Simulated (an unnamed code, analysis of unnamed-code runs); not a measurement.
# monolayer SrBi2O4 with Zr_Sr, part 3 of 3

We look for the structure, spin, formation energy and gap states of neutral Zr_Sr in monolayer SrBi2O4. Model: a cell of 84 host atoms with 1 Sr taken out and 1 Zr put in.

unnamed code; plane-wave PAW DFT, PBE; supercells relaxed in a periodic cell with vacuum, the primitive cell and the final single points with the Coulomb interaction cut along the normal.

So far, gap on the k-mesh (eV): step 4 (band edges against the vacuum level) 2.81.

### Step 6. Energies and states on the vacuum scale

Level of this step: plane-wave PAW DFT, PBE, Coulomb cut-off along the normal; single point of a defect in a monolayer on the structure relaxed with PBE (unnamed code).

Single points with the cut-off give energies without the images along the normal, and levels against the vacuum; the images in the plane remain.

The cell differs from the one that the last finished run ended in (c 20.000 → 40.000 Å).

The input, q0.point.pbe/input.yaml:

```yaml
crystal:
  lattice:
    - [13.08200768, 0.0, 0.0]
    - [0.0, 13.11665125, 0.0]
    - [0.0, 0.0, 40.0]
  atoms:
    - { symbol: Sr, position: [0.00390599, 0.00225168, 0.49674887] }
    - { symbol: Sr, position: [0.2583006, 0.16851296, 0.50391352] }
[... 24 atom lines left out ...]
    - { symbol: O, position: [0.43597627, 0.53667548, 0.47051534] }
[... 9 atom lines left out ...]
    - { symbol: O, position: [0.36968163, 0.66479471, 0.52847057] }
[... 3 atom lines left out ...]
    - { symbol: O, position: [0.43548858, 0.78414381, 0.47080949] }
[... 29 atom lines left out ...]
    - { symbol: Zr, position: [0.50402599, 0.66188885, 0.50041837] }
[... 6 atom lines left out ...]
    - { symbol: O, position: [0.6446208, 0.66226259, 0.47254434] }
[... 3 atom lines left out ...]
    - { symbol: O, position: [0.56977609, 0.77876396, 0.52872818] }
[... 1 atom line left out ...]
    - { symbol: O, position: [0.61950076, 0.83131285, 0.4198717] }
  periodic: [true, true, false]
basis:
  ecutwfc: 420
  xc_grid: 2
hamiltonian:
  xc: pbe
kpoints:
  mp_grid: { grid: [1, 1, 1] }
scf:
  occupations: { method: fermi_dirac, width: 0.01 }
  max_iter: 100
output:
  forces: true
  eigenvalues: true
  eigenstates: { localisation: true }
  populations: true
checkpoint:
  write: "../q0.point.pbe.run"
  compress: false
  write_wavefunctions: false
  write_every: 100000
```

The run is started by

```sh
$ dft run input.yaml --threads 4 --pin off --max-ram 13189MiB --backend cpu --events-out ev --progress --plain --runs-dir out
```

Numbers of over 12 decimals in the logs are rounded to 6 here.

Log:

```text
[...]
Crystal: 84 atoms, lattice volume = 6863.685 Å³
Basis set: ecut = 420 eV, 134041 PW (Γ), exchange–correlation on 180×180×540 points (8 copies of the dense FFT grid, shifted against one another)
Bands: 469, of which v1, the nominal top of the filled ones, is band 385 counted from 1 (384 counted from 0)
Symmetry: 1 space group operations
[...]
k-points: 1
[...]
SCF iter   1: F=—  HF=-367948.615657 eV  |F-HF|=—  |Δ(HF+E_count)|=         —  Δρ=1.88e-3  dr2=8.14e-1  ethr=1.77e-3  ⟨swp⟩=10.0  Hψ=2565  notcnv=0  defer=55
[...]
SCF iter  11: F=-367948.495623 eV  HF=-367948.495623 eV  |F-HF|=2.38e-7  |Δ(HF+E_count)|=   3.91e-7  Δρ=1.30e-6  dr2=8.45e-8  ethr=1.30e-11  ⟨swp⟩=30.0  Hψ=4005  notcnv=0
SCF 1 converged in 11 iterations: F = -367948.495623 eV  dr2 = 8.45e-8
[...]
SCF converged after 11 iterations
Free energy (F): -367948.495623 eV
[...]
Internal energy: -367948.495623 eV  (E = F + TS)
E sigma→0 (E₀):  -367948.495623 eV
Fermi energy:    -2.590626 eV
[...]
--- Forces (eV/Å), atoms counted from 1 ---
  atom   1  Sr    -0.00243502     0.00049192     0.01776605
  atom   2  Sr    -0.00412860    -0.00013499     0.01244854
  [... 24 atoms left out ...]
  atom  27  O     -0.00256466    -0.00526667    -0.01264908
  [... 5 atoms left out ...]
  atom  33  Bi    -0.00326080     0.00363428     0.01150248
  [... 3 atoms left out ...]
  atom  37  O      0.00706659     0.00120885    -0.01218428
  [... 3 atoms left out ...]
  atom  41  O     -0.00438935     0.00841615    -0.01249367
  [... 26 atoms left out ...]
  atom  68  O     -0.00450319     0.00731044    -0.01711230
  [... 2 atoms left out ...]
  atom  71  Zr     0.00886889    -0.00298137     0.03500958
  [... 2 atoms left out ...]
  atom  74  Bi     0.00188843    -0.00058365     0.01518763
  [... 2 atoms left out ...]
  atom  77  O      0.00221538    -0.00078097    -0.00838346
  atom  78  O      0.00079298    -0.00058751    -0.01758142
  [... 3 atoms left out ...]
  atom  82  O      0.00273848    -0.00324582    -0.01287912
  [... 2 atoms left out ...]
  max |Σ_I F_I| component: 2.54e-4 eV/Å
--- Band table (eV) ---
[...]
° read free of the cell's end (the report's vacuum.weakly_bound_levels)
  °? not known for the slab's own: over its row's bound_up_to_ev there, or no deeper under its free states than its continued_xc_part_ev in size
--- Löwdin populations: 84 sites ---
  site symbol       q [e]
     0     Sr      8.3067
     1     Sr      8.3088
  [... 24 atoms left out ...]
    26      O      6.8832
  [... 5 atoms left out ...]
    32     Bi     13.6992
  [... 3 atoms left out ...]
    36      O      6.8368
  [... 3 atoms left out ...]
    40      O      6.8611
  [... 26 atoms left out ...]
    67      O      6.8763
  [... 2 atoms left out ...]
    70     Zr     10.5563
  [... 2 atoms left out ...]
    73     Bi     13.6937
  [... 2 atoms left out ...]
    76      O      6.8261
    77      O      6.8482
  [... 3 atoms left out ...]
    81      O      6.8276
  [... 2 atoms left out ...]
  spilling = 0.007150 (of n_electrons = 770.000000)
```

Elapsed: 2.6 min, on 4 threads of Arm Neoverse V1, shared host; peak memory 8.3 GiB; 10 min of CPU time.

With the cut-off the largest force on the relaxed structure is 0.036 eV/Å, so the structure stays at rest.

States next to the filling edge at the first k-point, on the run's own zero (eigenstates.tsv). The participation number counts the atoms that a state is spread over, of 84; bands count from 0.

```tsv
spin	band	energy (eV)	occupation	participation	largest share on	share
both	379	-4.840	2.00	17.3	O67	0.12
both	380	-4.790	2.00	28.3	O26	0.08
both	381	-4.756	2.00	19.9	O51	0.11
both	382	-4.572	2.00	6.4	O38	0.33
both	383	-4.537	2.00	9.2	O38	0.23
both	384	-3.062	2.00	5.9	Bi31	0.32
both	385	-2.119	0.00	29.1	Bi46	0.05
both	386	-1.953	0.00	37.2	Bi31	0.08
both	387	-1.903	0.00	31.2	Bi31	0.11
both	388	-1.873	0.00	25.9	Bi19	0.07
both	389	-1.679	0.00	24.3	Bi62	0.09
```

Under PBE at the zone centre alone, the highest filled state is spread over 6 of 84 atoms, and the lowest empty one, 0.94 eV above it, is spread over 29 of 84 atoms.

Löwdin populations of the atoms near the centre, and their excess over far atoms of the same element, which can also hold differences between inequivalent host sites (the log counts sites from 0):

```tsv
atom	distance from the centre (Å)	electrons	excess
Zr71	0.26	10.556	-
O41	1.99	6.861	-0.079
O78	2.08	6.848	-0.091
O27	2.13	6.883	-0.056
O37	2.18	6.837	-0.103
O82	2.21	6.828	-0.112
O68	2.35	6.876	-0.063
O77	3.49	6.826	-0.114
```

Formation energy from total energies, with Sr (fcc) and Zr (hcp) as references:

```tsv
total moment (μB)	formation energy (eV)
0	0.02
```

Levels in the gap that spread over about a quarter of the atoms at most (wider ones, and those within about 0.1 eV of an edge, are left out):

```tsv
spin	occupation	above the perfect sheet's valence top (eV)	atoms it spreads over
both	2.00	0.17	6.4
both	2.00	0.21	9.2
both	2.00	1.68	5.9
```

### Step 7. Results

```json
{
  "valence top of the perfect sheet below vacuum": "4.74 eV",
  "gap of the perfect sheet (PBE)": "2.81 eV",
  "largest displacement, common shift taken out": "1.18 Å",
  "atoms nearest to the centre": "Zr 0.26, O 1.99, O 2.08, O 2.13, O 2.18, O 2.21 Å",
  "formation energy, elements as references (PBE)": "0.02 eV",
  "moment of the lowest state among those obtained": "0 μB",
  "levels over 0.1 eV inside the gap, on about a quarter of the atoms or fewer": "3",
  "further levels over 0.1 eV inside the gap, spread wider": "1"
}
```

What this shows: Under PBE the neutral defect costs 0.02 eV against the perfect sheet and the elements' reference phases, without spin polarisation, the only state obtained. 3 localised Kohn–Sham levels lie inside the gap, counting those on about a quarter of the atoms or fewer and clear of the band edges; the highest filled one is 1.68 eV above the valence top. 1 more level lies inside the gap, spread over more atoms. What this leaves open: the images lie 13.1 Å apart in the plane; semilocal functionals make the gap too small and spread bound carriers; Kohn–Sham levels are not transition levels, and excitons, strong in sheets, are left out; spin–orbit coupling, which matters for the heavy atoms here, is left out; a free-standing sheet, no substrate.

[Logs are printed without paths, hosts, clocks, repeated set-up lines and the standing remarks that a program may print on its own settings, such as how far it seeks lower states.]

[Hosts, paths, dates, database ids (printed as entryN), source tags and the programs' standing remarks are cut or masked in the printed files.]

[Maps of the electrostatic potential energy from the unnamed code leave out the sawtooth potential of an applied field or a dipole correction, so their vacuum need not be flat.]
